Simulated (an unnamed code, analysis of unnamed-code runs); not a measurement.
# V_O (F centre) in Li2O (Fm-3m): configuration coordinates and capture (+1/0), part 2 of 2

How strongly does a change of charge at V_O (F centre) couple to the lattice of Li2O (Fm-3m)? We take a cell of 135 host atoms with 1 O taken out, with the states relaxed beforehand.

unnamed code; plane-wave PAW DFT, LDA; two charge states of a defect supercell on the line between their minima, with what follows for optical transitions and capture.

So far. Step 3 (The two energy curves): On a common scale the upper curve is charge +1 with an electron at the conduction bottom, so its minimum is set 2.44 eV (gap less level) over that of charge 0. Step 4 (The curves put together): ΔQ = 0.929 amu½ Å, ΔR = 0.339 Å, so the mode's mass is 7.5 amu.

### Step 6. Orbitals for the electron–phonon coupling

Level of this step: plane-wave DFT on norm-conserving files, LDA; tight single point of a defect supercell with an export of orbitals (unnamed code).

The coupling needs overlaps of orbitals at neighbouring structures, which the program takes from norm-conserving runs with a tight threshold. They are made at the minimum of charge 0, the less charged state, and at four steps along the line, two short and two twice as long. The cutoff is set under the files' recommended 1143 eV to save time; its effect on the coupling is not tested here.

The input cc1.nc0/input.yaml has the atoms of cc1.q0.l0/input.yaml; these sections differ:

```yaml
crystal:
  symmetry: { detect: false }
basis:
  xc_grid: 2
  ecutwfc: 820
hamiltonian:
  xc: lda
  pseudopotentials: { kind: nc }
scf:
  occupations: { method: fermi_dirac, width: 0.01 }
  max_iter: 120
  lower_state_search: "off"
  n_extra_bands: 83
  convergence: { dr2_threshold: "1.0e-12 eV" }
output:
  orbitals: { bands: [v30, c30], seedname: "../cc1.nc0" }
  eigenstates: { localisation: true }
checkpoint:
  write: "../cc1.nc0.run"
  compress: false
  write_wavefunctions: true
  write_every: 100000
```

Left out against it: crystal.host.

Command:

```bash
> dft run input.yaml --threads 4 --pin off --max-ram 7536MiB --backend cpu --events-out ev --progress --plain --runs-dir out
```

Numbers of over 12 decimals in the logs are rounded to 6 here.

The log of the run:

```text
[...]
Warning: basis.ecutwfc = 820 eV is below the records' recommended 1142.878222 eV, and the density's cutoff is lower with it unless basis.ecutrho_ratio is high enough to keep the records' density cutoff: compare with a run at a higher cutoff
[...]
Crystal: 134 atoms, lattice volume = 1020.998 Å³
Basis set: ecut = 820 eV, 54473 PW (Γ), exchange–correlation on 180×180×300 points (8 copies of the dense FFT grid, shifted against one another)
Bands: 350, of which v1, the nominal top of the filled ones, is band 267 counted from 1 (266 counted from 0)
Symmetry: 1 space group operations
k-points: 1
[...]
SCF iter   1: F=—  HF=-37356.387082 eV  |F-HF|=—  |Δ(HF+E_count)|=         —  Δρ=5.82e-2  dr2=2.16e1  ethr=3.10e-3  ⟨swp⟩=6.0  Hψ=1486  notcnv=0  defer=37
[...]
SCF iter  14: F=-37348.423741 eV  HF=-37348.423741 eV  |F-HF|=7.28e-12  |Δ(HF+E_count)|=  7.28e-12  Δρ=1.09e-8  dr2=6.88e-13  ethr=1.00e-12  ⟨swp⟩=25.0  Hψ=2664  notcnv=0
Converged-ψ floor refinement (derivative, response, wavefunction or occupation consumer): ⟨swp⟩=12.0  Hψ=1235  notcnv=0
SCF 1 converged in 14 iterations: F = -37348.423741 eV  dr2 = 6.88e-13
SCF converged after 14 iterations
Free energy (F): -37348.423741 eV
[...]
Internal energy: -37348.423741 eV  (E = F + TS)
E sigma→0 (E₀):  -37348.423741 eV
Fermi energy:    7.147037 eV
[...]
--- Band table (eV) ---
[...]
```

Elapsed: 19 s, on 4 threads of Intel Xeon 6975P-C (Granite Rapids), shared host; peak memory 2.6 GiB; 72 s of CPU time.

Levels next to the filling edge (bands from 0):

| spin | band | energy (eV) | occupation | spread over (atoms) |
| --- | --- | --- | --- | --- |
| both | 261 | 2.729 | 2.00 | 40.1 |
| both | 262 | 2.729 | 2.00 | 40.1 |
| both | 263 | 2.895 | 2.00 | 50.8 |
| both | 264 | 2.895 | 2.00 | 51.2 |
| both | 265 | 2.895 | 2.00 | 54.2 |
| both | 266 | 5.789 | 2.00 | 12.0 |
| both | 267 | 8.505 | 0.00 | 94.8 |
| both | 268 | 8.628 | 0.00 | 112.6 |
| both | 269 | 8.704 | 0.00 | 101.7 |
| both | 270 | 8.707 | 0.00 | 109.8 |
| both | 271 | 8.718 | 0.00 | 107.5 |

The displaced runs:

| Q (amu½ Å) | outcome | energy less the first (meV) | time |
| --- | --- | --- | --- |
| -0.2176 | converged | 29.50 | 20 s |
| -0.1088 | converged | 7.52 | 18 s |
| 0.1088 | converged | 6.79 | 20 s |
| 0.2176 | converged | 27.73 | 19 s |

### Step 7. The coupling

The slope of the matrix element between the defect level and the band-edge states, along the line, is the coupling that drives capture.

The input, cc1.yaml:

```yaml
reference: cc1.nc0.orbitals
displaced: [cc1.nc1.orbitals, cc1.nc2.orbitals, cc1.nc3.orbitals, cc1.nc4.orbitals]
states: [v8, c8]
```

Command:

```bash
> dft overlap-orbitals cc1.yaml
```

The log of the run:

```text
5 exports of 60 bands, 1 k-points, 1 spin channels
  cc1.nc1.orbitals: displacement 0.0794 Å, of one atom 0.0240 Å at most, of the centre of mass 0.0000 Å (removed); Q -0.21755 amu^1/2 Å
[...]
electron–phonon couplings W at the reference, in eV/(amu^1/2 Å), by a polynomial of degree 3 in Q (geometries fitted: 4); the fit error is an estimate, the difference from a quadratic fit; collinearity error 4.2e-8
k-point 0 (0.0000, 0.0000, 0.0000)
  state  energy (eV)  occupation  completeness       dE/dQ
  v8          2.6915      2.0000      0.999289    -0.01341
  v7          2.6922      2.0000      0.999379    -0.01351
  v6          2.7290      2.0000      0.999581    -0.04744
  v5          2.7294      2.0000      0.999645    -0.04862
  v4          2.8947      2.0000      0.999668    -0.09743
  v3          2.8950      2.0000      0.998970    -0.10116
  v2          2.8951      2.0000      0.998970    -0.05757
  v1          5.7887      2.0000      0.999426     1.02397
  c1          8.5054      0.0000      0.999446     0.21017
  c2          8.6278      0.0000      0.999909    -0.02199
  c3          8.7036      0.0000      0.999765     0.10099
  c4          8.7071      0.0000      0.999792     0.02137
  c5          8.7182      0.0000      0.999705    -0.01700
  c6          8.8195      0.0000      0.999639    -0.02703
  c7          9.0081      0.0000      0.999299     0.11653
  c8          9.0583      0.0000      0.999723    -0.12796
  pair         difference (eV)         |W| |W corrected|   fit error   |W| (eV per Å of the norm)  derivative coupling of corrected W (1/(amu^1/2 Å))
  c1 c7                 0.5027    0.252682      0.252858    0.000950                     0.692497             0.502996
  v1 c8                 3.2696    0.138244      0.139934    0.000053                     0.378870             0.042799
  v7 v4                 0.2025    0.107001      0.107001    0.000125                     0.293246             0.528402
[...]
largest fit error between levels: 0.000950 eV/(amu^1/2 Å)
written to cc1.orbital_overlaps
```

Elapsed: 0.3 s, on 4 threads.

W = d⟨defect|H|band⟩/dQ in eV amu⁻½ Å⁻¹, root mean square over the states named: the first spread-out states under and over the defect level, with partners within 0.06 eV, five at most; they need not be the host's band edges:

| carrier | spin | defect level | edge states | \|W\| | \|W\| with the projectors' correction | fit error | slope of the defect level (same unit) |
| --- | --- | --- | --- | --- | --- | --- | --- |
| hole | both | v1 | v2 v3 v4 | 1.2e-4 | 1.3e-4 | 4.0e-7 | 1.024 |
| electron | both | v1 | c1 | 1.6e-4 | 1.7e-4 | 4.5e-6 | 1.024 |

### Step 8. Masses of the carriers

A charged centre draws or repels the carrier, by a factor that depends on its mass.

The input, masses/input.yaml:

```yaml
crystal:
  lattice:
    - [0.0, 2.2469539386, 2.2469539386]
    - [2.2469539386, 0.0, 2.2469539386]
    - [2.2469539386, 2.2469539386, 0.0]
  atoms:
    - { symbol: Li, position: [0.75, 0.75, 0.75] }
    - { symbol: Li, position: [0.25, 0.25, 0.25] }
    - { symbol: O, position: [0.0, 0.0, 0.0] }
basis:
  ecutwfc: 420
  xc_grid: 2
hamiltonian:
  xc: lda
kpoints:
  mp_grid: { grid: [11, 11, 11] }
scf:
  occupations: { method: fixed }
  n_extra_bands: 6
  self_checks: high
output:
  eigenstates:
    kpoints:
      - [0.0, 0.0, 0.0]
      - [0.0, 0.01072841, 0.01072841]
      - [0.0, -0.01072841, -0.01072841]
      - [0.01072841, 0.0, 0.01072841]
      - [-0.01072841, 0.0, -0.01072841]
      - [0.01072841, 0.01072841, 0.0]
      - [-0.01072841, -0.01072841, 0.0]
      - [0.0, 0.5, 0.5]
      - [0.0, 0.51072841, 0.51072841]
      - [0.0, 0.48927159, 0.48927159]
      - [0.01072841, 0.5, 0.51072841]
      - [-0.01072841, 0.5, 0.48927159]
      - [0.01072841, 0.51072841, 0.5]
      - [-0.01072841, 0.48927159, 0.5]
checkpoint:
  read: "../edges.run"
```

Command:

```bash
> dft run input.yaml --threads 4 --pin off --max-ram 7536MiB --backend cpu --events-out ev --progress --plain --runs-dir out
```

The log of the run:

```text
[...]
Crystal: 3 atoms, lattice volume = 22.689 Å³
Basis set: ecut = 420 eV, 459 PW (Γ), exchange–correlation on 48×48×48 points (8 copies of the dense FFT grid, shifted against one another)
Bands: 12, of which v1, the nominal top of the filled ones, is band 6 counted from 1 (5 counted from 0)
Symmetry: 48 space group operations
[...]
k-points: 56 of 1331
[...]
SCF converged after 2 iterations
Free energy (F): -961.920966 eV
[...]
Internal energy: -961.920966 eV  (E = F + TS)
E sigma→0 (E₀):  -961.920966 eV
Fermi energy:    3.143898 eV
[...]
--- Band table (eV; the first three rows and the last of 56) ---
  k-point 0: bands = [... 2 lower, -12.0921, 3.1439, 3.1439, 3.1439, 9.0215, 15.2082, 15.2082, 15.2082, ... 2 higher]
  k-point 1: bands = [... 2 lower, -12.0770, 2.8409, 3.0992, 3.0992, 9.2355, 15.2695, 15.3443, 15.3443, ... 2 higher]
  [... further k-points left out ...]
```

Run time: 0.29 s. Hardware: 4 threads; peak memory 0.3 GiB; 0.62 s of CPU time.

Second differences of the edge levels at 0.03 Å⁻¹, averaged as inverse masses over directions and degenerate bands, give 0.49 mₑ for electrons and 1.33 mₑ for holes (no spin–orbit coupling). They enter the Sommerfeld factor and the thermal velocity alone.

### Step 9. Capture of an electron, charge +1 to 0

The curves, the energy released (gap less level) and the coupling give the rate of capture by emission of many phonons. The lines are broadened by 0.8 of the final state's quantum from a parabola through all points (the command fits its own curves, starred points included); the degeneracy counts equivalent final structures from the two point groups; the ions beyond the cell enter as one more mode, at the host's longitudinal optical energy from its linear-response run.

The input, cc1.electron.yaml:

```yaml
curves:
  runs:
    initial: [cc1.qp1_M1.lm1.run, cc1.qp1_M1.lm0.5.run, cc1.qp1_M1.l0.run, cc1.qp1_M1.l0.25.run, cc1.qp1_M1.l0.5.run, cc1.qp1_M1.l0.75.run, cc1.qp1_M1.l1.run, cc1.qp1_M1.l1.5.run, cc1.qp1_M1.l2.run]
    final: [cc1.q0.lm1.run, cc1.q0.lm0.5.run, cc1.q0.l0.run, cc1.q0.l0.25.run, cc1.q0.l0.5.run, cc1.q0.l0.75.run, cc1.q0.l1.run, cc1.q0.l1.5.run, cc1.q0.l2.run]
    polar_host:
      electronic_epsilon: 2.93
      static_epsilon: 6.74
      phonon_energy: "92.4 meV"
energy_released: "2.445 eV"
coupling: 0.00017
coupling_at: final
degeneracy: 1
carrier:
  effective_mass: 0.494
  charge_ratio: -1
  epsilon: 6.74
temperatures: [100, 200, 300, 350, 600, 700]
broadening: "54.9 meV"
```

Command:

```bash
> dft capture-carriers cc1.electron.yaml
```

The log of the run:

```text
initial          Q = 0.9408 u^1/2 Å, phonon energy 0.07094 eV, fitted to 0.00655 eV r.m.s.
final            Q = 0.0130 u^1/2 Å, phonon energy 0.06872 eV, fitted to 0.01312 eV r.m.s.
crossing         Q = 2.9525 u^1/2 Å, 2.4360 eV over the initial minimum, past the computed points
off the line     0.0000 u^1/2 Å at the most
beyond the cell  phonon energy 0.09240 eV, Huang–Rhys factor 4.0498, in the rates and not in the crossing
volume           1021.00 Å^3
   T (K)   rate (1/s)   Sommerfeld   C (cm^3/s)     σ (cm^2)
   100.0     3.3651e3     2.9377e1   1.0093e-16   1.0521e-23
   200.0     3.8262e3     2.0773e1   8.1150e-17   5.9811e-24
   300.0     5.9799e3     1.6962e1   1.0356e-16   6.2321e-24
   350.0     8.1774e3     1.5704e1   1.3111e-16   7.3050e-24
   600.0     4.8959e4     1.1998e1   5.9974e-16   2.5521e-23
   700.0     9.5706e4     1.1111e1   1.0857e-15   4.2772e-23
note: cc1.qp1_M1.l1.run: stability_check_not_made
```

Run time: 0.41 s. Hardware: 4 threads.

### Step 10. Capture of a hole, charge 0 to +1

The curves, the energy released (the level) and the coupling give the rate of capture by emission of many phonons. The lines are broadened by 0.8 of the final state's quantum from a parabola through all points (the command fits its own curves, starred points included); the degeneracy counts equivalent final structures from the two point groups; the ions beyond the cell enter as one more mode, at the host's longitudinal optical energy from its linear-response run.

The input, cc1.hole.yaml:

```yaml
curves:
  runs:
    initial: [cc1.q0.lm1.run, cc1.q0.lm0.5.run, cc1.q0.l0.run, cc1.q0.l0.25.run, cc1.q0.l0.5.run, cc1.q0.l0.75.run, cc1.q0.l1.run, cc1.q0.l1.5.run, cc1.q0.l2.run]
    final: [cc1.qp1_M1.lm1.run, cc1.qp1_M1.lm0.5.run, cc1.qp1_M1.l0.run, cc1.qp1_M1.l0.25.run, cc1.qp1_M1.l0.5.run, cc1.qp1_M1.l0.75.run, cc1.qp1_M1.l1.run, cc1.qp1_M1.l1.5.run, cc1.qp1_M1.l2.run]
    polar_host:
      electronic_epsilon: 2.93
      static_epsilon: 6.74
      phonon_energy: "92.4 meV"
energy_released: "2.513 eV"
coupling: 0.00013
coupling_at: initial
degeneracy: 1
carrier:
  effective_mass: 1.329
  charge_ratio: 0
  epsilon: 6.74
temperatures: [200, 250, 300, 400, 500, 700]
broadening: "56.9 meV"
```

Command:

```bash
> dft capture-carriers cc1.hole.yaml
```

The log of the run:

```text
initial          Q = 0.9165 u^1/2 Å, phonon energy 0.06872 eV, fitted to 0.01312 eV r.m.s.
final            Q = -0.0114 u^1/2 Å, phonon energy 0.07094 eV, fitted to 0.00655 eV r.m.s.
[...]
off the line     0.0000 u^1/2 Å at the most
[...]
volume           1021.00 Å^3
   T (K)   rate (1/s)   Sommerfeld   C (cm^3/s)     σ (cm^2)
   200.0     7.2433e2     1.0000e0   7.3954e-19   8.9403e-26
   250.0     9.0875e2     1.0000e0   9.2783e-19   1.0032e-25
   300.0     1.2327e3     1.0000e0   1.2586e-18   1.2423e-25
   400.0     2.5855e3     1.0000e0   2.6398e-18   2.2566e-25
   500.0     5.6955e3     1.0000e0   5.8151e-18   4.4460e-25
   700.0     2.4311e4     1.0000e0   2.4821e-17   1.6039e-24
note: cc1.qp1_M1.l1.run: stability_check_not_made
```

Wall time 0.4 s (4 threads).

With curves fitted to degree 4 the command refused:

```text
Error: invalid value for `curves`: the initial curve: the fitted polynomial of degree 4 falls without bound. Take an even degree from 2, another one if this is even, or add points further out
```

### Step 11. What came out

```
level (plus 1/0) above the valence top      : 2.51 eV
ΔQ                                          : 0.93 amu½ Å
relaxation energy of charge plus 1          : 0.52 eV
relaxation energy of charge 0               : 0.50 eV
effective phonon of charge 0                : 69 meV
Huang–Rhys factor of charge 0               : 7.3
vertical level, plus 1 to 0                 : 3.37 eV above the valence top
vertical level, 0 to plus 1                 : 1.64 eV above the valence top
coupling to the filled band states v2 v3 v4 : 1.3e-4 eV amu⁻½ Å⁻¹
coupling to the empty band states c1        : 1.7e-4 eV amu⁻½ Å⁻¹
```

In words: A change of charge +1/0 moves the atoms by ΔQ = 0.93 amu½ Å and the cell's lattice takes up 0.52 eV (charge +1) and 0.50 eV (charge 0). From the lower to the upper state's minimum the largest moves are 0.09 to 0.10 Å, by 8 Li atoms, 2.0 Å from the defect's centre. From the cell's curves alone, an electron falling from the conduction bottom emits at 1.94 eV, and lifting it back takes 2.96 eV. For +1 to 0, the corrected one-particle levels (2.36 and 4.46 eV) miss the vertical level from total energies (3.37 eV) by up to 1.08 eV; LDA's curvature in the occupation and the error of the finite-size corrections both go into that miss. For 0 to +1, the corrected one-particle levels (2.84 and 0.53 eV) miss the vertical level from total energies (1.64 eV) by up to 1.21 eV; LDA's curvature in the occupation and the error of the finite-size corrections both go into that miss. With the corrections the emission is 1.59 eV, not 1.94: the difference comes from what the ions beyond the cell would take up later and the corrections and alignments at the two structures. Along this line the defect level barely couples to the empty band states taken, so the printed electron coefficient (1.0e-16 cm³/s at 300 K) isn't taken as a result: other states of the band, or modes off this line, can couple more. Along this line the defect level barely couples to the filled band states taken, so the printed hole coefficient (1.3e-18 cm³/s at 300 K) isn't taken as a result: other states of the band, or modes off this line, can couple more. The band states that the cell holds at the zone centre lie 0.65 eV farther apart than the gap, either because an edge doesn't fold onto this point or because the defect and the small cell push them apart; a coupling or rate may be that of a state off the edge. One coordinate stands for all modes. Where the curves cross high up or not at all, a rate falls steeply with the energy released, so the functional's gap error can move it by orders of magnitude. Ions beyond the cell can't answer the change of charge, so relaxation energies and S on the line, which come from uncorrected cell energies, are too small in ionic hosts, in small cells by a factor that can pass two. The runs told in this session's steps took 5.7 min of wall time together, on 4 threads. Keep in mind: sampling at the zone centre alone can move energies of charged and open-shell states by tenths of an eV or more in cells of this size; LDA makes the gap too small and tends to spread out bound carriers.

[Logs are printed without paths, hosts, clocks, repeated set-up lines and the standing remarks that a program may print on its own settings, such as how far it seeks lower states.]

[Hosts, paths, dates, database ids (printed as entryN), source tags and the programs' standing remarks are cut or masked in the printed files.]

[For some hosts the program warned that the k-mesh of the response run may be too coarse for force constants and the static dielectric constant; such warnings are not shown here.]
